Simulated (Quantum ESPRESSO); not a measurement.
# Angle-resolved view of bilayer T-SnS2, part 2 of 12

Aim: the bands that angle-resolved photoemission would see on bilayer T-SnS2, and the vacuum level.

Quantum ESPRESSO 7.5; DFT, PBEsol, plane waves, ultrasoft GBRV pseudopotentials, scalar-relativistic (the session's first sound run).

So far, gap on the k-mesh (eV): step 2 (the crystal that the slab is cut from) 1.33.

## Step 3: Relaxation

System of this step: SnS2. The cell holds 6 atoms: 4 S and 2 Sn. Its edges and angles: a = 3.676 Å, b = 3.676 Å, c = 24.092 Å, α = 90.0°, β = 90.0°, γ = 120.0°. It derives from SnS2. How the cell was made: sheets cut from a layered crystal; 2 sheets. Regions: L1, 1 atom (1 S); L2, 1 atom (1 Sn); L3, 1 atom (1 S); rest, 3 atoms (2 S and 1 Sn). Vacuum lies along c.

The cut or typed positions aren't at rest, and spectra shift with geometry, so the relaxation comes first. A dispersion term is on, which sets the spacing of the sheets.

The input, relax.in:

```
&control
  calculation = 'vc-relax'
  prefix = 'pes'
  outdir = './tmp'
  pseudo_dir = './pp'
  tprnfor = .true.
  nstep = 45
  forc_conv_thr = 0.00117
/
&system
  ibrav = 0
  nat = 6
  ntyp = 2
  ecutwfc = 40.0
  ecutrho = 200.0
  occupations = 'smearing'
  nbnd = 34
  smearing = 'fd'
  degauss = 0.00147
  vdw_corr = 'dft-d3'
  dftd3_version = 4
/
&electrons
  conv_thr = 6e-09
  mixing_beta = 0.3
  electron_maxstep = 120
  mixing_mode = 'local-TF'
/
&ions
/
&cell
  cell_dofree = '2Dxy'
/
ATOMIC_SPECIES
S 32.0600 s_pbesol_v1.4.uspp.F.UPF
Sn 118.7100 sn_pbesol_v1.4.uspp.F.UPF
CELL_PARAMETERS angstrom
 3.675846880 0.000000000 0.000000000
 -1.837923440 3.183376779 0.000000000
 0.000000000 0.000000000 24.091538592
ATOMIC_POSITIONS crystal
S 0.333333333 0.666666667 0.688687380
Sn 0.666666667 0.333333333 0.628049572
S 0.000000000 0.000000000 0.567397315
S 0.666666667 0.333333333 0.432602685
Sn 0.333333333 0.666666667 0.371964877
S 0.000000000 0.000000000 0.311312620
K_POINTS automatic
6 6 1 0 0 0
```

Command:

```bash
OMP_NUM_THREADS=1 mpirun -n 8 pw.x -nk 4 -in relax.in > relax.out
```

The log of the run:

```text
[banner, memory and clock lines left out]
Program PWSCF v.7.5 starts

          URL

     Message from routine setup:
     using ibrav=0 with symmetry is DISCOURAGED, use correct ibrav instead

     bravais-lattice index     =            0
     lattice parameter (alat)  =       6.9463  a.u.
     unit-cell volume          =    1902.4208 (a.u.)^3
     number of atoms/cell      =            6
     number of atomic types    =            2
     number of electrons       =        52.00
     number of Kohn-Sham states=           34
     kinetic-energy cutoff     =      40.0000  Ry
     charge density cutoff     =     200.0000  Ry
     scf convergence threshold =      6.0E-09
     mixing beta               =       0.3000
     number of iterations used =            8  local-TF  mixing
     energy convergence thresh.=      1.0E-04
     force convergence thresh. =      1.2E-03
     press convergence thresh. =      5.0E-01
     Exchange-correlation= SLA  PW   PSX  PSC
                           (   1   4  10   8   0   0   0)
     nstep                     =           45

     celldm(1)=   6.946344  celldm(2)=   0.000000  celldm(3)=   0.000000
     celldm(4)=   0.000000  celldm(5)=   0.000000  celldm(6)=   0.000000

     crystal axes: (cart. coord. in units of alat)
               a(1) = (   1.000000   0.000000   0.000000 )
               a(2) = (  -0.500000   0.866025   0.000000 )
               a(3) = (   0.000000   0.000000   6.554010 )

     reciprocal axes: (cart. coord. in units 2 pi/alat)
               b(1) = (  1.000000  0.577350 -0.000000 )
               b(2) = (  0.000000  1.154701  0.000000 )
               b(3) = (  0.000000 -0.000000  0.152578 )

     PseudoPot. # 1 for S  read from file:
     ./pp/s_pbesol_v1.4.uspp.F.UPF
     Pseudo is Ultrasoft + core correction, Zval =  6.0
     Generated by new atomic code, or converted to UPF format
     Using radial grid of  907 points,  6 beta functions with:
                l(1) =   0
                l(2) =   0
                l(3) =   1
                l(4) =   1
                l(5) =   2
                l(6) =   2
     Q(r) pseudized with  8 coefficients,  rinner =    1.300   1.300   1.300
                                                       1.300   1.300

     PseudoPot. # 2 for Sn read from file:
     ./pp/sn_pbesol_v1.4.uspp.F.UPF
     Pseudo is Ultrasoft + core correction, Zval = 14.0
     Generated by new atomic code, or converted to UPF format
     Using radial grid of  891 points,  6 beta functions with:
                l(1) =   0
                l(2) =   0
                l(3) =   1
                l(4) =   1
                l(5) =   2
                l(6) =   2
     Q(r) pseudized with  8 coefficients,  rinner =    1.350   1.350   1.350
                                                       1.350   1.350

     atomic species   valence    mass     pseudopotential
     S                 6.00    32.06000     S ( 1.00)
     Sn               14.00   118.71000     Sn( 1.00)

      6 Sym. Ops. (no inversion) found

   Cartesian axes

     site n.     atom                  positions (alat units)
         1        S      tau(   1) = (  -0.0000000   0.5773503   4.5136642  )
         2        Sn     tau(   2) = (   0.5000000   0.2886751   4.1162434  )
         3        S      tau(   3) = (   0.0000000   0.0000000   3.7187279  )
         4        S      tau(   4) = (   0.5000000   0.2886751   2.8352825  )
         5        Sn     tau(   5) = (  -0.0000000   0.5773503   2.4378617  )
         6        S      tau(   6) = (   0.0000000   0.0000000   2.0403461  )

     DFT-D3 Dispersion Correction (3-body terms):
       Reference C6 values for interpolation:

         atom   Coordination number   C6
         S          0.000           268.01
         S          0.995           261.99
         S          1.990           251.62
         Sn         0.000          1255.14
         Sn         0.951          1084.09
         Sn         1.950          1010.83
         Sn         2.926           818.29
         Sn         3.912           672.20

       Values used:

         atom   Coordination number  R0_AB[au]  C6      C8
         S          3.016            3.128    251.62  12327.26
         Sn         6.948            3.957    672.20  84369.06
         S          3.047            3.128    251.62  12327.26
         S          3.048            3.128    251.62  12327.26
         Sn         6.948            3.957    672.20  84369.06
         S          3.016            3.128    251.62  12327.26

         Molecular C6 ( Ry / a.u.^6 ) =     13276.96

     number of k points=     7  Fermi-Dirac smearing, width (Ry)=  0.0015
                       cart. coord. in units 2pi/alat
        k(    1) = (   0.0000000   0.0000000   0.0000000), wk =   0.0555556
        k(    2) = (   0.0000000   0.1924501   0.0000000), wk =   0.3333333
        k(    3) = (   0.0000000   0.3849002   0.0000000), wk =   0.3333333
        k(    4) = (   0.0000000  -0.5773503   0.0000000), wk =   0.1666667
        k(    5) = (   0.1666667   0.2886751   0.0000000), wk =   0.3333333
        k(    6) = (   0.1666667   0.4811252   0.0000000), wk =   0.6666667
        k(    7) = (   0.3333333   0.5773503   0.0000000), wk =   0.1111111

     Dense  grid:    90913 G-vectors     FFT dimensions: (  32,  32, 216)

     Smooth grid:    64707 G-vectors     FFT dimensions: (  27,  27, 192)

     Initial potential from superposition of free atoms

     starting charge      49.9998, renormalised to      52.0000

     negative rho (up, down):  1.880E-04 0.000E+00
     Starting wfcs are   34 randomized atomic wfcs

     per-process dynamical memory:    76.4 Mb

     Self-consistent Calculation

     iteration #  1     ecut=    40.00 Ry     beta= 0.30
     Davidson diagonalization with overlap
     ethr =  1.00E-02,  avg # of iterations =  3.1

     negative rho (up, down):  1.539E-05 0.000E+00

     total energy              =    -414.36889981 Ry
     estimated scf accuracy    <       1.04548954 Ry

     iteration #  2     ecut=    40.00 Ry     beta= 0.30
     Davidson diagonalization with overlap
     ethr =  2.01E-03,  avg # of iterations =  1.3

     negative rho (up, down):  1.442E-04 0.000E+00

     total energy              =    -413.99195694 Ry
     estimated scf accuracy    <       0.67979014 Ry

     iteration #  3     ecut=    40.00 Ry     beta= 0.30
     Davidson diagonalization with overlap
     ethr =  1.31E-03,  avg # of iterations =  2.0

     negative rho (up, down):  4.626E-04 0.000E+00

     total energy              =    -414.13631007 Ry
     estimated scf accuracy    <       0.02115833 Ry

[...]
Energy error            =      2.8E-04 Ry
     Gradient error          =      7.9E-03 Ry/Bohr
     Cell gradient error     =      2.6E+00 kbar

     number of scf cycles    =  14
     number of bfgs steps    =  13

     enthalpy           old  =    -414.1393957972 Ry
     enthalpy           new  =    -414.1396752685 Ry

     CASE: enthalpy          _new < enthalpy          _old

     new trust radius        =       0.0681421478 bohr
     new conv_thr            =       0.0000000002 Ry

     new unit-cell volume =   1842.11009 a.u.^3 (   272.97255 Ang^3 )
     density =      2.22437 g/cm^3

CELL_PARAMETERS (angstrom)
   3.617111577   0.000000000   0.000000000
  -1.808555788   3.132510514   0.000000000
   0.000000000   0.000000000  24.091538592

ATOMIC_POSITIONS (crystal)
[...]
Sn               0.3333333330        0.6666666670        0.3764787575
S               -0.0000000000       -0.0000000000        0.3142284283

     XML data file
     NEW-OLD atomic charge density approx. for the potential
     New effective cutoffs (rho, wfc):  206.48   41.29

[...]
per-process dynamical memory:    98.5 Mb

     Self-consistent Calculation

[...]
total energy              =    -414.14008674 Ry
[...]
iteration # 17     ecut=    40.00 Ry     beta= 0.30
     Davidson diagonalization with overlap
     ethr =  2.65E-12,  avg # of iterations =  1.3

     negative rho (up, down):  4.529E-05 0.000E+00

     total energy              =    -414.14008674 Ry
     estimated scf accuracy    <          7.2E-10 Ry

     iteration # 18     ecut=    40.00 Ry     beta= 0.30
     Davidson diagonalization with overlap
     ethr =  1.39E-12,  avg # of iterations =  2.0

     negative rho (up, down):  4.466E-05 0.000E+00

     total energy              =    -414.14008674 Ry
     estimated scf accuracy    <          3.0E-10 Ry

     iteration # 19     ecut=    40.00 Ry     beta= 0.30
     Davidson diagonalization with overlap
     ethr =  5.78E-13,  avg # of iterations =  2.0

     negative rho (up, down):  4.375E-05 0.000E+00

     End of self-consistent calculation

          k = 0.0000 0.0000 0.0000 (  8005 PWs)   bands (ev):

[...]
5.2936   5.2936

          k =-0.0000 0.1956 0.0000 (  8044 PWs)   bands (ev):

[...]
5.7939   5.8831

          k =-0.0000 0.3912 0.0000 (  8126 PWs)   bands (ev):

[...]
6.1928   6.4816

          k = 0.0000-0.5867 0.0000 (  8106 PWs)   bands (ev):

[...]
5.9730   6.1345

          k = 0.1694 0.2934 0.0000 (  8137 PWs)   bands (ev):

[...]
6.1141   6.3739

          k = 0.1694 0.4889 0.0000 (  8156 PWs)   bands (ev):

   -21.0217 -21.0094 -20.9421 -20.9296 -20.9179 -20.9053 -20.8737 -20.8612
   -20.8523 -20.8397 -12.0089 -11.9482 -11.2411 -11.1766  -6.9116  -6.8741
    -4.4531  -4.3412  -3.3261  -3.2620  -2.6150  -2.5392  -1.3758  -1.0710
    -0.7241  -0.5657   2.1018   2.2427   5.1470   5.4452   5.7337   5.9866
     6.3458   6.5058

          k = 0.3387 0.5867 0.0000 (  8157 PWs)   bands (ev):

   -20.9842 -20.9842 -20.9718 -20.9717 -20.8908 -20.8908 -20.8783 -20.8783
   -20.8579 -20.8452 -11.3633 -11.3541 -11.3386 -11.3290  -7.2395  -7.2279
    -4.0682  -3.9736  -3.9522  -3.8083  -3.5144  -3.5111  -1.2696  -1.0350
    -1.0103  -0.7373   2.3269   2.3781   5.3464   5.6202   5.6688   6.1422
     7.3593   7.3707

     the Fermi energy is     0.3666 ev

!    total energy              =    -414.14008674 Ry
     estimated scf accuracy    <          1.4E-10 Ry
     smearing contrib. (-TS)   =      -0.00000000 Ry
     internal energy E=F+TS    =    -414.14008674 Ry

     The total energy is F=E-TS. E is the sum of the following terms:
     one-electron contribution =   -2045.98862502 Ry
     hartree contribution      =    1040.45139158 Ry
     xc contribution           =    -118.69042856 Ry
     ewald contribution        =     710.18619394 Ry
     DFT-D3 Dispersion         =      -0.09861868 Ry

     convergence has been achieved in  19 iterations

     negative rho (up, down):  4.375E-05 0.000E+00

     Forces acting on atoms (cartesian axes, Ry/au):

     atom    1 type  1   force =     0.00000000   -0.00000000   -0.00900672
     atom    2 type  2   force =     0.00000000    0.00000000   -0.00146736
     atom    3 type  1   force =     0.00000000    0.00000000    0.00650567
     atom    4 type  1   force =    -0.00000000    0.00000000   -0.00609835
     atom    5 type  2   force =     0.00000000   -0.00000000    0.00151369
     atom    6 type  1   force =     0.00000000    0.00000000    0.00855306

     Total force =     0.015435     Total SCF correction =     0.000026

     Computing stress (Cartesian axis) and pressure

     negative rho (up, down):  4.375E-05 0.000E+00
          total   stress  (Ry/bohr**3)                   (kbar)     P=       -5.86
  -0.00002265  -0.00000000   0.00000000           -3.33       -0.00        0.00
  -0.00000000  -0.00002265   0.00000000           -0.00       -3.33        0.00
   0.00000000   0.00000000  -0.00007417            0.00        0.00      -10.91

     Energy error            =      4.1E-04 Ry
     Gradient error          =      9.0E-03 Ry/Bohr
     Cell gradient error     =      3.3E+00 kbar

     number of scf cycles    =  15
     number of bfgs steps    =  14

     enthalpy           old  =    -414.1396752685 Ry
     enthalpy           new  =    -414.1400867413 Ry

     CASE: enthalpy          _new < enthalpy          _old

     new trust radius        =       0.1022132217 bohr
     new conv_thr            =       0.0000000002 Ry

     new unit-cell volume =   1845.76433 a.u.^3 (   273.51405 Ang^3 )
     density =      2.21997 g/cm^3

CELL_PARAMETERS (angstrom)
   3.620697478  -0.000000000   0.000000000
  -1.810348739   3.135615996   0.000000000
   0.000000000   0.000000000  24.091538592

ATOMIC_POSITIONS (crystal)
S                0.3333333330        0.6666666670        0.6835967425
Sn               0.6666666670        0.3333333330        0.6213337701
S               -0.0000000000       -0.0000000000        0.5590066841
S                0.6666666670        0.3333333330        0.4409660772
Sn               0.3333333330        0.6666666670        0.3786897712
S               -0.0000000000       -0.0000000000        0.3164214040

     XML data file
     NEW-OLD atomic charge density approx. for the potential
     New effective cutoffs (rho, wfc):  206.07   41.21

     negative rho (up, down):  2.347E-04 0.000E+00

     per-process dynamical memory:    98.5 Mb

     Self-consistent Calculation

     iteration #  1     ecut=    40.00 Ry     beta= 0.30
     Davidson diagonalization with overlap
     ethr =  1.00E-06,  avg # of iterations = 14.7

     negative rho (up, down):  3.976E-05 0.000E+00

     total energy              =    -414.14456164 Ry
     estimated scf accuracy    <       0.06046909 Ry

     iteration #  2     ecut=    40.00 Ry     beta= 0.30
     Davidson diagonalization with overlap
     ethr =  1.16E-04,  avg # of iterations =  1.0

     negative rho (up, down):  1.971E-06 0.000E+00

     total energy              =    -414.13805893 Ry
     estimated scf accuracy    <       0.03762727 Ry

     iteration #  3     ecut=    40.00 Ry     beta= 0.30
     Davidson diagonalization with overlap
     ethr =  7.24E-05,  avg # of iterations =  1.6

     total energy              =    -414.14041666 Ry
     estimated scf accuracy    <       0.00213845 Ry

     iteration #  4     ecut=    40.00 Ry     beta= 0.30
     Davidson diagonalization with overlap
     ethr =  4.11E-06,  avg # of iterations =  4.7

     total energy              =    -414.14058754 Ry
     estimated scf accuracy    <       0.00051371 Ry

     iteration #  5     ecut=    40.00 Ry     beta= 0.30
     Davidson diagonalization with overlap
     ethr =  9.88E-07,  avg # of iterations =  4.4

     total energy              =    -414.14063213 Ry
     estimated scf accuracy    <       0.00019778 Ry

     it
```

The job ended after 4.6 min (8 MPI ranks of Arm Neoverse V2, shared host; 37 min of CPU time).

The steps of the relaxation:

```tsv
step	energy less that of the first step (eV)	largest force (eV/Å)	volume (Å³)
1	0.0000	0.0666	281.91
2	-0.0086	0.0926	280.73
3	-0.0168	0.1130	279.44
4	-0.0268	0.1332	277.52
5	-0.0366	0.1485	274.63
6	-0.0405	0.1358	272.03
7	-0.0416	0.1088	271.65
8	-0.0426	0.0715	271.58
9	-0.0437	0.0690	271.68
10	-0.0444	0.1010	271.83
11	-0.0452	0.1250	271.98
12	-0.0467	0.1495	272.15
13	-0.0491	0.1754	272.35
14	-0.0529	0.2028	272.61
15	-0.0585	0.2316	272.97
16	-0.0666	0.2536	273.51
17	-0.0745	0.2492	274.26
18	-0.0794	0.1887	274.68
19	-0.0852	0.0394	274.62
20	-0.0857	0.0061	274.04
21	-0.0841	0.0064	274.04
```

```tsv
cell as run	before	after	change
a (Å)	3.676	3.624	-1.4 %
b (Å)	3.676	3.624	-1.4 %
```

The atoms that moved most (Å, along periodic axes as changes of fractional coordinates times the final cell, across vacuum about the mean position):

```tsv
atom	dx	dy	dz	length
S3	0.000	0.000	-0.290	0.290
S4	0.000	0.000	0.290	0.290
Sn5	0.000	0.000	0.275	0.275
Sn2	0.000	0.000	-0.273	0.273
S1	0.000	0.000	-0.259	0.259
S6	0.000	0.000	0.258	0.258
```

This step gave:

```yaml
free_energy: -5634.6885 eV
fermi_energy: 0.3920 eV
pressure: -0.002 GPa
gap_on_the_k_mesh: 1.353 eV
```

The relaxation ends with a largest force of 0.0064 eV/Å.

[end of part 2 of 12]

[Logs are printed without paths, hosts, clocks, repeated set-up lines and the standing remarks that a program may print on its own settings, such as how far it seeks lower states.]

[Hosts, paths, dates, database ids (printed as entryN), source tags and the programs' standing remarks are cut or masked in the printed files.]

[Maps of the electrostatic potential energy from the unnamed code leave out the sawtooth potential of an applied field or a dipole correction, so their vacuum need not be flat; work functions include it.]
